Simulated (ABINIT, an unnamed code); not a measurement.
# How the form of the self-energy moves the gap of H6PbCBr3N (Pm), part 2 of 2

How much does the gap of H6PbCBr3N (Pm) depend on the approximation to the self-energy?

ABINIT 10.8.3; PBEsol and many-body steps on it, plane waves. Known limits of the many-body steps: not at the basis limit; no spin-orbit coupling; coarse k mesh.

So far. Step 4 (G0W0, Godby-Needs plasmon pole): The gap on the mesh goes from 2.00 eV to 3.84 eV, a correction of +1.84 eV. Step 5 (G0W0, Hybertsen-Louie plasmon pole): Against G0W0 in ABINIT (2×2×2 mesh, 151 bands, screening to 98 eV, Godby-Needs plasmon pole), the gap moves by +0.036 eV.

**6. G0W0, Engel-Farid plasmon pole**

Level of this step: G0W0 on PBEsol, plane waves, norm-conserving pseudopotentials (ABINIT).

run.abi

```
acell 3*1.0 Angstrom
rprim 
  6.038531000000 -0.000000000000 -0.000000000000
  -0.000000000000 6.059680000000 0.000000000000
  -0.007679000000 0.000000000000 6.128174000000
ntypat 5
znucl 1 82 6 35 7
natom 12
typat 1 1 1 1 1 1 2 3 4 4 4 5
xred 
  0.218258000000 0.862101000000 0.968190000000
  0.177786000000 0.000000000000 0.198636000000
  0.825095000000 0.851944000000 0.061619000000
  0.869341000000 0.000000000000 0.811715000000
  0.825095000000 0.148056000000 0.061619000000
  0.218258000000 0.137899000000 0.968190000000
  0.475266000000 0.500000000000 0.477994000000
  0.897311000000 0.000000000000 0.988520000000
  0.430028000000 0.500000000000 0.972748000000
  0.434852000000 0.000000000000 0.512708000000
  0.966538000000 0.500000000000 0.440736000000
  0.140606000000 0.000000000000 0.032465000000
pp_dirpath "pseudos"
pseudos "H.upf, Pb.upf, C.upf, Br.upf, N.upf"
ecut 37
ngkpt 2 2 2
nshiftk 1
shiftk 0 0 0
kptopt 1
chksymbreak 0
istwfk *1
occopt 1
irdwfk 1
optdriver 4
nband 151
gwcalctyp 0
ecutsigx 37
symsigma 1
nkptgw 2
kptgw 
  0.5000000000 0.5000000000 0.5000000000
  0.0000000000 0.0000000000 0.0000000000
bdgw 
  43 46
  43 46
ecuteps 3.6
irdscr 1
ppmodel 4
indata_prefix "in"
outdata_prefix "out"
tmpdata_prefix "tmp"
```

Command:

```
> OMP_NUM_THREADS=1 mpirun -n 4 abinit run.abi > log
```

Numbers of over 12 decimals in the logs are rounded to 6 here.

What it wrote:

```text
.Version 10.8.3 of ABINIT. v10.8.2 released Aug 2026.

 Symmetries : space group Pm (#  6); Bravais mP (primitive monocl.)
[... echo of the input left out ...]
== DATASET  1 ==================================================================
-   mpi_nproc: 4, omp_nthreads: 1 (-1 if OMP is not activated)

--- !DatasetInfo
iteration_state: {dtset: 1, }
dimensions: {natom: 12, nkpt: 8, mband: 151, nsppol: 1, nspinor: 1, nspden: 1, mpw: 16306, }
cutoff_energies: {ecut:  37.0, pawecutdg:  -1.0, }
[...]
Band     E0 <VxcDFT>   SigX SigC(E0)      Z dSigC/dE  Sig(E)    E-E0       E
[...]
45   4.408  -7.707  -3.909  -3.057   0.841  -0.189  -7.084   0.623   5.031
       46   5.519 -11.746  -7.688  -2.967   0.811  -0.233 -10.861   0.885   6.404

== END DATASET(S) ==============================================================
================================================================================

 -outvars: echo values of variables after computation  --------
           etotal      0.0000000000E+00
            nband         151
             nkpt           8
          spgroup           6
 [... the other variables as echoed above ...]

 Calculation completed.
```

This step gave:

| Item | Value |
| --- | --- |
| G0W0 gap on the points computed | 3.824 eV |
| starting gap on the mesh | 2.005 eV |
| k of the valence top | 0.5, 0.5, 0.5 |
| k of the conduction bottom | 0.5, 0.5, 0.5 |
| least direct G0W0 gap on the computed points | 3.824 eV |

Against G0W0 in ABINIT (2×2×2 mesh, 151 bands, screening to 98 eV, Godby-Needs plasmon pole), the gap moves by −0.016 eV.

**7. One-shot Hartree-Fock**

This step: one-shot Hartree-Fock on PBEsol, plane waves, norm-conserving pseudopotentials.

Edit run.abi of step 6 so:

```diff
@@ -34,4 +34,4 @@
 optdriver 4
-nband 151
-gwcalctyp 0
+nband 48
+gwcalctyp 5
 ecutsigx 37
@@ -45,5 +45,4 @@
   43 46
-ecuteps 3.6
-irdscr 1
-ppmodel 4
+ixc_sigma 40
+fftgw 31
 indata_prefix "in"
```

What it wrote:

```text
.Version 10.8.3 of ABINIT. v10.8.2 released Aug 2026.

 Symmetries : space group Pm (#  6); Bravais mP (primitive monocl.)
[... echo of the input left out ...]
== DATASET  1 ==================================================================
-   mpi_nproc: 4, omp_nthreads: 1 (-1 if OMP is not activated)

--- !DatasetInfo
iteration_state: {dtset: 1, }
dimensions: {natom: 12, nkpt: 8, mband: 48, nsppol: 1, nspinor: 1, nspden: 1, mpw: 16306, }
cutoff_energies: {ecut:  37.0, pawecutdg:  -1.0, }
[...]
Band     E0 <VxcDFT>   SigX SigC(E0)      Z dSigC/dE  Sig(E)    E-E0       E
[...]
45   4.408  -7.707  -3.909   0.000   1.000   0.000  -3.909   3.798   8.205
       46   5.519 -11.746  -7.688   0.000   1.000   0.000  -7.688   4.058   9.577

== END DATASET(S) ==============================================================
================================================================================

 -outvars: echo values of variables after computation  --------
           etotal      0.0000000000E+00
            nband          48
             nkpt           8
          spgroup           6
 [... the other variables as echoed above ...]

 Calculation completed.
```

Numbers from this step:

* quasiparticle gap on the points computed: 9.22 eV
* starting gap on the mesh: 2.005 eV
* k of the valence top: 0.5, 0.5, 0.5
* k of the conduction bottom: 0.5, 0.5, 0.5
* least direct quasiparticle gap on the computed points: 9.22 eV

Against G0W0 in ABINIT (2×2×2 mesh, 151 bands, screening to 98 eV, Godby-Needs plasmon pole), the gap moves by +5.380 eV.

**8. The runs together**

```csv
run,mesh,bands,screening cutoff (eV),DFT gap (eV),gap on the mesh (eV),direct (eV),ε∞ used
"G0W0, Godby-Needs plasmon pole",2×2×2,151,98,2.005,3.840,3.840,6.43
"G0W0, Hybertsen-Louie plasmon pole",2×2×2,151,98,2.005,3.876,3.876,6.43
"G0W0, Engel-Farid plasmon pole",2×2×2,151,98,2.005,3.824,3.824,6.43
one-shot Hartree-Fock,2×2×2,-,-,2.005,9.220,9.220,-
```

**9. What came out**

| Property | Result |
| --- | --- |
| G0W0, Godby-Needs plasmon pole | 3.840 eV |
| G0W0, Hybertsen-Louie plasmon pole | 3.876 eV |
| G0W0, Engel-Farid plasmon pole | 3.824 eV |
| one-shot Hartree-Fock | 9.220 eV |
| known limits | not at the basis limit; no spin-orbit coupling; coarse k mesh |

**Reading.** G0W0, Hybertsen-Louie plasmon pole: +0.036 eV against G0W0, Godby-Needs plasmon pole. G0W0, Engel-Farid plasmon pole: −0.016 eV against G0W0, Godby-Needs plasmon pole. One-shot Hartree-Fock: +5.380 eV against G0W0, Godby-Needs plasmon pole. Bare exchange alone opens the gap to 9.22 eV; against G0W0, correlation takes back 5.38 eV. Bands and cutoff are finite, so the gap is not at the basis limit. The miss can reach some tenths of an eV and take either sign; the mesh is an error of its own. In the G0W0 runs levels were corrected at 2 k points alone, so a gap called «on the mesh» is the least over those, and an edge elsewhere would be missed. The 2×2×2 mesh is coarse for this cell, which bears on the long-range parts of exchange and screening. Where an edge is built on 6p states of lead, bismuth or thallium, scalar-relativistic gaps usually stand too wide, by a few tenths to over one eV. The many-body steps are scalar-relativistic: spin-orbit coupling is not in them.

[Paths, hosts, dates, memory and timing lines, banners, echoed tables and standing remarks are left out of the program output.]

[Logs are printed without paths, hosts, clocks, repeated set-up lines and the standing remarks that a program may print on its own settings, such as how far it seeks lower states.]

[Runs of the session that timed out or met a known fault of the program may be left out.]

[Hosts, paths, dates, database ids (printed as entryN), source tags and the programs' standing remarks are cut or masked in the printed files.]

[G0W0 gaps are taken among the corrected bands and points alone; a level outside them can change the order at an edge.]

[Where the unnamed code stands beside ABINIT at settings called matched, ABINIT's density can come from a denser mesh and the files from another edition; pairs whose starting gaps differed by over 0.03 eV were left out, so agreement reads better than it is.]
